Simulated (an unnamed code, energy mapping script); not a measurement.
## SrMn2P2: exchange couplings from total energies

How strongly do the moments of SrMn2P2 couple under PBE? The plan is to run several orders and fit a Heisenberg model.

Main program and level: unnamed code; PBE; plane waves, collinear spin, no spin–orbit coupling.

In doubt: warnings of the run leave room for a lower electronic state (step 2), so energies may not be the lowest and differences between runs may mislead.

**1. Set-up**

It takes space group P-3m1 (No. 164, trigonal). Conventional cell: a = 3.852 Å, b = 3.852 Å, c = 7.126 Å, α = 90.00°, β = 90.00°, γ = 120.00°. Nearest to Sr lie 6 P at 3.06 Å. Nearest to Mn lie 4 P at 2.27 to 2.32 Å. Nearest to P lie 4 Mn at 2.27 to 2.32 Å and 3 Sr at 3.06 Å. Farther neighbours are not listed.

The cell comes from a database of computed structures, and need not be the one that the compound takes in experiment.

A plain semilocal functional is the cheapest rung. It tends to spread open shells too far.

**2. Probe run**

One run in the crystal's own cell, under PBE with U = 3.6 eV on Mn d, ortho-atomic projectors, shows which elements keep a moment. Transition or f elements with 0.3 μB or more enter the spin model; moments induced on other atoms do not.

Input file input.yaml:

```yaml
crystal:
  lattice:
    - [3.851726377, 0.0, 0.0]
    - [-1.925863189, 3.335692891, 0.0]
    - [0.0, 0.0, 7.125747]
  atoms:
    - { symbol: Sr, position: [0.0, 0.0, 0.0] }
    - { symbol: Mn, position: [0.666666667, 0.333333333, 0.387774], spin: 3.5 }
    - { symbol: Mn, position: [0.333333333, 0.666666667, 0.612226], spin: 3.5 }
    - { symbol: P, position: [0.666666667, 0.333333333, 0.705941] }
    - { symbol: P, position: [0.333333333, 0.666666667, 0.294059] }
magnetization:
  spin_polarized: true
kpoints:
  mp_grid: { grid: [9, 9, 4] }
hamiltonian:
  xc: pbe
  hubbard:
    sites: [{ species: Mn, l: d, u_eff: 3.6 }]
    projectors: ortho-atomic
scf:
  occupations: { method: fermi_dirac, width: 0.1 }
output:
  eigenvalues: true
```

Launch:

```sh
> dft run input.yaml --threads 4 --pin off --max-ram 8192MiB --backend cpu --events-out ev --progress --plain --runs-dir out
```

Numbers of over 12 decimals in the logs are rounded to 6 here.

The log of the run:

```text
Engine: dft, aarch64-unknown-linux-gnu
Pseudopotentials: kind: paw
Pseudopotential: Sr, paw, valence charge 10, recommended cutoff 420 eV (normal), Sr.paw
Pseudopotential: Mn, paw, valence charge 15, recommended cutoff 420 eV (normal), Mn.paw
Pseudopotential: P, paw, valence charge 5, recommended cutoff 420 eV (normal), P.paw
Functional definition: PBE
  parameter kappa = 0.804
  parameter beta = 0.066725
  exchange = pbe_x(kappa = kappa, mu = beta*pi^2/3)
  correlation = pbe_c(beta = beta)
Crystal: 5 atoms, lattice volume = 91.553 Å³
Basis set: ecut = 420 eV, 1811 PW (Γ)
Bands: 35, of which v1, the nominal top of the filled ones, is band 25 counted from 1 (24 counted from 0)
Symmetry: 12 space group operations
Space group: P-3m1 (ITA 164), of the structure as read, at distance tolerance 4.5e-5 Å
Magnetic group: BNS 164.85 (UNI 1315), of the structure as read, at distance tolerance 4.5e-5 Å
k-points: 43 of 324
Non-local potential: Sr, projectors of the file, l = 0: 3, l = 1: 2, l = 2: 2
Non-local potential: Mn, projectors of the file, l = 0: 3, l = 1: 2, l = 2: 3, l = 3: 1
Non-local potential: P, projectors of the file, l = 0: 2, l = 1: 2, l = 2: 2
PAW form: soft (Blöchl's): semilocal exchange-correlation on the pseudo side does not see the compensation charge
PAW one-centre angular grid: Sr, 110 points (default); XC on 64 Gauss nodes
PAW one-centre angular grid: Mn, 590 points (default); XC on 64 Gauss nodes
PAW one-centre angular grid: P, 110 points (default); XC on 64 Gauss nodes
Initial density: superposition of atomic densities (chi_scale 0.1, normalization cell, long waves kept (reshape's long-wave potential 0.15 eV rms))
Starting moments: Σ|m| = 7 μB on 2 of 5 sites
Initial wavefunctions: pseudopotential atomic-orbital guess
Functional: x = pbe(κ = 0.804, μ = 0.219515), c = pbe(β = 0.066725)
SCF iter   1: F=—  HF=-12851.665897 eV  |F-HF|=—  |Δ(HF+E_count)|=         —  Δρ=4.51e-2 (↑2.51e-2 ↓4.51e-2)  dr2=6.69e0  dr2_m=7.76e-1  M=8.133 μB ∫|m|=8.436 μB  β_m=1.00  ethr=3.10e-3  ⟨swp⟩=8.8  Hψ=16057  notcnv=0  defer=1
preconditioner: auto → Kerker (q_TF=auto, 2.467 Å⁻¹)  [metal: Δε(μ)=0.024 eV  Ē_g=10.145 eV  σ=0.100 eV  W_gap=0.06  n_scr=22 (ndim 8)  ℏωp=22.0 eV  f_vac=0.000  D(μ)=3.68/eV (n_scr^D=36)]
spin=Collinear: Kerker preconditioning applied to the charge; magnetization (m = ρ↑ − ρ↓) channel mixes plain (no charge-response kernel on spin).
SCF iter   2: F=—  HF=-12851.503072 eV  |F-HF|=—  |Δ(HF+E_count)|=   1.63e-1  Δρ=1.64e-2 (↑1.51e-2 ↓1.64e-2)  dr2=3.59e0  dr2_m=4.77e-2  M=8.426 μB ∫|m|=8.810 μB  β_m=1.00  ethr=3.10e-3  ⟨swp⟩=3.4  Hψ=5469  notcnv=0  defer=71
[...]
SCF iter  18: F=-12851.679740 eV  HF=-12851.679740 eV  |F-HF|=6.11e-9  |Δ(HF+E_count)|=   7.03e-8  Δρ=5.61e-7 (↑5.61e-7 ↓5.56e-7)  dr2=6.72e-9  dr2_m=1.97e-11  M=8.655 μB ∫|m|=9.007 μB  ethr=4.31e-11  ⟨swp⟩=1.1  Hψ=8634  notcnv=0
SCF 1 converged in 18 iterations: F = -12851.679740 eV  dr2 = 6.72e-9
[...]
WARN: an SCF from antiferromagnetic starting moments (0.00, -3.98, 3.98, 0.00, 0.00 Bohr magnetons, atom by atom) was not made, by what the run has read of turns of its moments that order reads lower: the deck asks for what bars it, or types moments that do (magnetization.spin_polarized, in the input reference, names some of the keys), or the run goes by scf.lower_state_search: light, the default, which as a rule tries one only behind a close that has lost an order of both signs, or on which an open d or half-filled 4f shell of a PAW file has lost a moment that was set nearer to Hund's than to what is left; [rest of the remark cut]
SCF converged after 18 iterations
an eigenvalue changed by more than its tolerance at an iteration that met the thresholds in force, so the SCF went on 2 times, its first undamped step at iteration 16: the last check found none over its tolerance
Magnetization: 8.6551 μB (29.3276 up, 20.6724 down)
Absolute magnetization: 9.0091 μB (∫|ρ↑−ρ↓|, with the PAW one-centre terms)
Spin contamination: 0.2681 ħ² per cell (⟨S²⟩ above its minimum at these occupations)
Per-site moments (μB) at R_I (Å): [(0.078698, 1.260383), (3.712432, 0.935211), (3.712432, 0.935211), (-0.054414, 0.935211), (-0.054414, 0.935211)]
Free energy (F): -12851.679740 eV
Harris-Foulkes:  -12851.679740 eV  (|F-HF|=6.11e-9)
Internal energy: -12851.604488 eV  (E = F + TS)
E sigma→0 (E₀):  -12851.642114 eV
Entropy (-TS):   -0.075251 eV (-15.050 meV/atom)
Fermi energy:    11.582931 eV
--- Per-component energies (eV) ---
  E_band       = -631.965889
  E_kinetic    = 1001.232746
  E_local      = -6410.031908  (includes V_loc(G=0)·N_el)
  E_nonlocal   = 768.081158
  E_hartree    = 2631.926715
  E_xc         = -527.521566
  E_vxc        = -579.647526  (∫ρ·V_xc dr)
  E_hubbard    = 2.747863  (on-site DFT+U / exact-exchange correction)
  E_vhub       = -14.589767  (the Hubbard potential's part of the band-sum identity)
  E_paw        = -6440.145814  (= ΣΔE_a)
  E_vpaw       = -660.860107  (= ΣTr[D̂ρ^β])
  E_aug_tail   = -0.000015  (compensation charges beyond the density's cutoff)
  E_ewald      = -3877.893667
  E_smearing   = -0.075251  (= −TS)
  E_closure    = -0.000000  (closes the sum)
  Σ components = -12851.679740   (vs F -12851.679740, Δ=0.00e0)
--- Band table (eV; the first three rows and the last of 86) ---
  k-point 0 ↑: bands = [... 21 lower, 6.5224, 7.0535, 7.1891, 7.1891, 11.5858, 11.5858, 12.3900, 12.6629, ... 6 higher]
  k-point 1 ↑: bands = [... 21 lower, 6.5357, 7.1409, 7.1748, 7.1748, 11.1876, 11.7192, 11.7192, 12.6734, ... 6 higher]
  k-point 2 ↑: bands = [... 21 lower, 6.7591, 7.1604, 7.1604, 7.3790, 10.5366, 12.0549, 12.0549, 12.1678, ... 6 higher]
  k-point 42 ↓: bands = [... 21 lower, 12.0531, 12.0531, 12.2355, 12.7905, 13.4285, 13.4285, 14.3915, 14.3915, ... 6 higher]
Occupation matrices written to <dir>
```

Elapsed: 9.3 s, on 4 threads of Arm Neoverse V2, shared host; peak memory 0.57 GiB; 34 s of CPU time.

The column dr2 measures how far the density is from self-consistency, as an energy; F and HF (Harris–Foulkes) agree once it is small.

Spin moment in the sphere by atom:

| atom | spin moment in the sphere (μB) |
| --- | --- |
| Sr1 | 0.08 |
| Mn2 | 3.71 |
| Mn3 | 3.71 |
| P4 | -0.05 |
| P5 | -0.05 |

The run ends ferromagnetic; Mn carries the moments.

**3. Parallel start in cell A (5 atoms)**

Each cell gets its own parallel run on the same mesh, so that most of the mesh error cancels in the differences.

Edit input.yaml of step 2 so:

```diff
@@ -17,5 +17,2 @@
   xc: pbe
-  hubbard:
-    sites: [{ species: Mn, l: d, u_eff: 3.6 }]
-    projectors: ortho-atomic
 scf:
@@ -24 +21,5 @@
   eigenvalues: true
+  write_density: true
+  write_potential: true
+  elf: true
+  volumetric_format: npy
```

The log of the run:

```text
[...]
Crystal: 5 atoms, lattice volume = 91.553 Å³
Basis set: ecut = 420 eV, 1811 PW (Γ)
Bands: 35, of which v1, the nominal top of the filled ones, is band 25 counted from 1 (24 counted from 0)
Symmetry: 12 space group operations
[...]
k-points: 43 of 324
[...]
Starting moments: Σ|m| = 7 μB on 2 of 5 sites
[...]
SCF iter   1: F=—  HF=-12858.134769 eV  |F-HF|=—  |Δ(HF+E_count)|=         —  Δρ=1.00e-1 (↑1.00e-1 ↓4.17e-2)  dr2=1.11e1  dr2_m=3.81e0  M=3.928 μB ∫|m|=4.508 μB  β_m=0.30  ethr=3.10e-3  ⟨swp⟩=8.6  Hψ=16018  notcnv=0
[...]
SCF iter  13: F=-12856.516896 eV  HF=-12856.516896 eV  |F-HF|=3.27e-10  |Δ(HF+E_count)|=   1.26e-8  Δρ=5.85e-7 (↑4.94e-7 ↓5.85e-7)  dr2=9.68e-10  dr2_m=2.31e-11  M=4.133 μB ∫|m|=4.693 μB  ethr=2.00e-10  ⟨swp⟩=8.8  Hψ=11123  notcnv=0
SCF 1 converged in 13 iterations: F = -12856.516896 eV  dr2 = 9.68e-10
[...]
SCF converged after 13 iterations
Magnetization: 4.1330 μB (27.0665 up, 22.9335 down)
Absolute magnetization: 4.6939 μB (∫|ρ↑−ρ↓|, with the PAW one-centre terms)
[...]
Per-site moments (μB) at R_I (Å): [(0.000624265, 1.260383), (1.976023, 0.935211), (1.976023, 0.935211), (-0.085171, 0.935211), (-0.085171, 0.935211)]
Free energy (F): -12856.516896 eV
[...]
Internal energy: -12856.401160 eV  (E = F + TS)
E sigma→0 (E₀):  -12856.459028 eV
Entropy (-TS):   -0.115737 eV (-23.147 meV/atom)
Fermi energy:    10.954496 eV
[...]
--- Band table (eV; the first three rows and the last of 86) ---
  k-point 0 ↑: bands = [... 21 lower, 9.0741, 9.6126, 10.1460, 10.1460, 12.3372, 12.3372, 12.3971, 13.1913, ... 6 higher]
  k-point 1 ↑: bands = [... 21 lower, 9.1071, 9.6142, 10.1122, 10.1122, 11.6150, 12.4150, 12.4150, 13.2405, ... 6 higher]
  k-point 2 ↑: bands = [... 21 lower, 9.1415, 9.6213, 10.0776, 10.0776, 11.1666, 12.5671, 12.5671, 12.9016, ... 6 higher]
  k-point 42 ↓: bands = [... 21 lower, 10.2991, 10.7253, 10.7253, 11.3693, 11.9327, 11.9327, 12.6329, 12.6329, ... 6 higher]
```

Run time: 7.4 s. Hardware: 4 threads; peak memory 0.53 GiB; 27 s of CPU time.

Spin moment in the sphere by atom:

| atom | spin moment in the sphere (μB) |
| --- | --- |
| Sr1 | 0.00 |
| Mn2 | 1.98 |
| Mn3 | 1.98 |
| P4 | -0.09 |
| P5 | -0.09 |

The run ends ferromagnetic.

Spin density in the ac plane at fractional y = 0.333, with atoms of Mn and P within 0.2 Å of it.

Ten even steps from '0' (0.0 e/Å³) to '9' (3.6 e/Å³), each cell a mean:
```
00000000000000
00000000000000
00000000000000
00000000000000
00000000000000
00000000000000
00000000000000
00000000000000
00000000000000
00000000000000
00000000000000
00000000000000
00000000121000
00000001365200
00000002697300
00000001354100
00000000011000
00000000000000
00000000000000
00000000000000
00000000000000
00000000000000
00000000000000
00000000000000
```
Columns run along a (3.9 Å), rows up along c (7.1 Å). Atoms in or near the plane, at fractional coordinates: Mn at (0.67, 0.39), P at (0.67, 0.71).

ELF in the ac plane at fractional y = 0.333, with atoms of Mn and P within 0.2 Å of it. It is the smooth field of the valence electrons, not physical close to the nuclei.

Ten even steps from '_' (0.00) to '@' (0.88), each cell a mean:
```
::--====::____..::--::..____
..::::::..__..--++**++==..__
..__..____..==##%%%%%%##++::
::......::==##@@@@@@@@@@##++
++--::::==##%%@@%%##%%@@@@%%
**--::--++%%@@%%==::--##@@%%
**--::::++##@@**..____==%%%%
==::..::--##%%**..____==%%%%
--......::++##%%**==++%%%%**
::......::==**%%%%%%%%%%##++
::......::--==++++++++++++==
--::..::::----::::::::::::--
----------::..--++**++--::::
--======--::..==##@@%%**::..
==++****++::::++%%@@@@**--..
++**##****--::==##%%%%++::::
**########++::::--====::::==
##########**==::........--++
**********++==--::....::==++
==============----::::--====
............::::--------::..
..........__....::::::....__
..------::______......______
::==++==::..____......______
```
Columns run along a (3.9 Å), rows up along c (7.1 Å). Atoms in or near the plane, at fractional coordinates: Mn at (0.67, 0.39), P at (0.67, 0.71).

**4. Compensated +− start in cell A (5 atoms)**

This order reverses 3 of the 3 neighbours at 2.74 Å, 0 of the 6 neighbours at 3.85 Å and 3 of the 3 neighbours at 4.73 Å, counted for an average magnetic atom.

Edit input.yaml of step 3 so:

```diff
@@ -8,3 +8,3 @@
     - { symbol: Mn, position: [0.666666667, 0.333333333, 0.387774], spin: 3.5 }
-    - { symbol: Mn, position: [0.333333333, 0.666666667, 0.612226], spin: 3.5 }
+    - { symbol: Mn, position: [0.333333333, 0.666666667, 0.612226], spin: -3.5 }
     - { symbol: P, position: [0.666666667, 0.333333333, 0.705941] }
```

The log of the run:

```text
[...]
Crystal: 5 atoms, lattice volume = 91.553 Å³
Basis set: ecut = 420 eV, 1811 PW (Γ)
Bands: 35, of which v1, the nominal top of the filled ones, is band 25 counted from 1 (24 counted from 0)
Symmetry: 6 space group operations
[...]
k-points: 43 of 324 (time reversal used)
[...]
Starting moments: Σ|m| = 7 μB on 2 of 5 sites
Starting magnetic order: antiferromagnet; an inversion exchanges its spin sublattices: spin-degenerate at every k-point
[...]
SCF iter   1: F=—  HF=-12857.750281 eV  |F-HF|=—  |Δ(HF+E_count)|=         —  Δρ=4.69e-2 (↑4.69e-2 ↓4.69e-2)  dr2=1.00e1  dr2_m=8.96e-1  M=0.000 μB ∫|m|=5.892 μB  β_m=0.30  ethr=3.10e-3  ⟨swp⟩=8.4  Hψ=16735  notcnv=0  defer=8
[...]
SCF iter  15: F=-12856.632448 eV  HF=-12856.632448 eV  |F-HF|=4.71e-9  |Δ(HF+E_count)|=   3.27e-9  Δρ=1.31e-6 (↑1.31e-6 ↓7.87e-7)  dr2=5.24e-9  dr2_m=1.05e-10  M=0.000 μB ∫|m|=6.010 μB  ethr=6.23e-11  ⟨swp⟩=8.6  Hψ=11245  notcnv=0
SCF 1 converged in 15 iterations: F = -12856.632448 eV  dr2 = 5.24e-9
[...]
SCF converged after 15 iterations
Magnetization: 0.0000 μB (25.0000 up, 25.0000 down)
Absolute magnetization: 6.0100 μB (∫|ρ↑−ρ↓|, with the PAW one-centre terms)
[...]
Per-site moments (μB) at R_I (Å): [(2.165846316802628e-7, 1.260383), (2.523822, 0.935211), (-2.523818, 0.935211), (0.026779, 0.935211), (-0.026779, 0.935211)]
Free energy (F): -12856.632448 eV
[...]
Internal energy: -12856.516860 eV  (E = F + TS)
E sigma→0 (E₀):  -12856.574654 eV
Entropy (-TS):   -0.115587 eV (-23.117 meV/atom)
Fermi energy:    11.071873 eV
[...]
--- Band table (eV; the first three rows and the last of 86) ---
  k-point 0 ↑: bands = [... 21 lower, 9.3762, 10.5804, 11.4529, 11.4529, 12.4664, 12.7549, 12.7549, 13.7810, ... 6 higher]
  k-point 1 ↑: bands = [... 21 lower, 9.4128, 10.4545, 11.3999, 11.3999, 12.0869, 12.7441, 12.7441, 14.0511, ... 6 higher]
  k-point 2 ↑: bands = [... 21 lower, 9.4507, 10.3174, 11.3461, 11.3461, 11.8757, 12.7388, 12.7388, 13.8653, ... 6 higher]
  k-point 42 ↓: bands = [... 21 lower, 9.0488, 9.7002, 9.7566, 10.0302, 11.0849, 11.7725, 11.8761, 12.7357, ... 6 higher]
```

Wall time 13 s (4 threads); peak memory 0.53 GiB; 50 s of CPU time.

Spin moment in the sphere by atom:

| atom | spin moment in the sphere (μB) |
| --- | --- |
| Sr1 | 0.00 |
| Mn2 | 2.52 |
| Mn3 | -2.52 |
| P4 | 0.03 |
| P5 | -0.03 |

The run ends antiferromagnetic, 57.81 meV a magnetic atom below the parallel order of its cell (energies taken at zero occupation width, not the printed F).

Spin density in the ac plane at fractional y = 0.333, with atoms of Mn and P within 0.2 Å of it.

Ten even steps from '_' (-0.1 e/Å³) to '@' (4.6 e/Å³), each cell a mean:
```
____________________________
____________________________
____________________________
____________________________
____________________________
____________________________
____________________________
____________________________
____________________________
____________________________
____________________________
____________________________
________________..::..______
______________..==**++::____
______________::++@@##--____
______________..--++==..____
__________________....______
____________________________
____________________________
____________________________
____________________________
____________________________
____________________________
____________________________
```
Columns run along a (3.9 Å), rows up along c (7.1 Å). Atoms in or near the plane, at fractional coordinates: Mn at (0.67, 0.39), P at (0.67, 0.71).

ELF in the ac plane at fractional y = 0.333, with atoms of Mn and P within 0.2 Å of it. It is the smooth field of the valence electrons, not physical close to the nuclei.

Ten even steps from '0' (0.00) to '9' (0.88), each cell a mean:
```
23442001232100
12221013565410
10000147888752
21012479999985
53224789878998
63235898423798
63225896100488
52124786100488
31112588655887
21112468888875
21112345555554
32222322232223
33333213565312
34443224798621
46665225899732
56776324788522
67777522354223
77777632122125
66666543222245
44444443333334
11111122333221
11111001222110
13332000111000
24542100111000
```
Columns run along a (3.9 Å), rows up along c (7.1 Å). Atoms in or near the plane, at fractional coordinates: Mn at (0.67, 0.39), P at (0.67, 0.71).

**5. Run 3 (parallel; cell B, 10 atoms)**

A new cell needs its own zero of energy.

Input file input.yaml:

```yaml
crystal:
  lattice:
    - [-3.851726377, 0.0, 0.0]
    - [-1.0e-09, 6.671385782, 0.0]
    - [1.925863189, -3.335692891, -7.125747]
  atoms:
    - { symbol: Sr, position: [0.0, 0.0, 0.0] }
    - { symbol: Sr, position: [0.5, 0.5, 0.0] }
    - { symbol: Mn, position: [0.306112999, 0.972779666, 0.612226], spin: 3.5 }
    - { symbol: Mn, position: [0.806113, 0.472779666, 0.612226], spin: 3.5 }
    - { symbol: Mn, position: [0.693887, 0.027220333, 0.387774], spin: 3.5 }
    - { symbol: Mn, position: [0.193887, 0.527220333, 0.387774], spin: 3.5 }
    - { symbol: P, position: [0.147029499, 0.813696166, 0.294059] }
    - { symbol: P, position: [0.6470295, 0.313696167, 0.294059] }
    - { symbol: P, position: [0.8529705, 0.186303834, 0.705941] }
    - { symbol: P, position: [0.3529705, 0.686303833, 0.705941] }
magnetization:
  spin_polarized: true
kpoints:
  mp_grid: { grid: [8, 5, 8] }
hamiltonian:
  xc: pbe
scf:
  occupations: { method: fermi_dirac, width: 0.1 }
output:
  eigenvalues: true
```

The log of the run:

```text
[...]
Crystal: 10 atoms, lattice volume = 183.106 Å³
Basis set: ecut = 420 eV, 3595 PW (Γ)
Bands: 69, of which v1, the nominal top of the filled ones, is band 50 counted from 1 (49 counted from 0)
Symmetry: 8 space group operations
[...]
k-points: 93 of 320
[...]
Starting moments: Σ|m| = 14 μB on 4 of 10 sites
[...]
k-point 0 ↑: bands = [... 46 lower, 9.6086, 9.9814, 10.0004, 10.0469, 10.1436, 10.1440, 10.4429, 11.8229, ... 15 higher]
  k-point 1 ↑: bands = [... 46 lower, 9.6087, 9.9939, 9.9974, 10.0653, 10.1337, 10.1342, 10.4267, 11.6181, ... 15 higher]
  k-point 2 ↑: bands = [... 46 lower, 9.6102, 9.9856, 10.0348, 10.1048, 10.1097, 10.1102, 10.3749, 11.2925, ... 15 higher]
  k-point 92 ↓: bands = [... 46 lower, 10.8393, 11.0889, 11.6236, 11.6665, 11.7225, 11.7802, 11.8524, 11.9231, ... 15 higher]
[key lines of the parts left out:]
SCF converged after 14 iterations
Magnetization: 8.3035 μB (54.1517 up, 45.8483 down)
Free energy (F): -25713.033560 eV
Fermi energy:    10.951613 eV
```

Run time: 68 s. Hardware: 4 threads; peak memory 1.7 GiB; 4.4 min of CPU time.

The run ends ferromagnetic. For each magnetic atom its energy differs from the parallel run of the first cell by 0.33 meV, an error that one common reference would have brought in.

(Continued in part 2 of 2.)

[Logs and program files are shortened in this print: banners, set-up blocks, solver, clock and traceback lines can be left out without a mark of their own.]

[Logs are printed without paths, hosts, clocks, repeated set-up lines and the standing remarks that a program may print on its own settings, such as how far it seeks lower states.]

[Hosts, paths, dates, database ids (printed as entryN), source tags and the programs' standing remarks are cut or masked in the printed files.]

[Where a cell is said to come from a database of computed structures, the database is the Materials Project.]
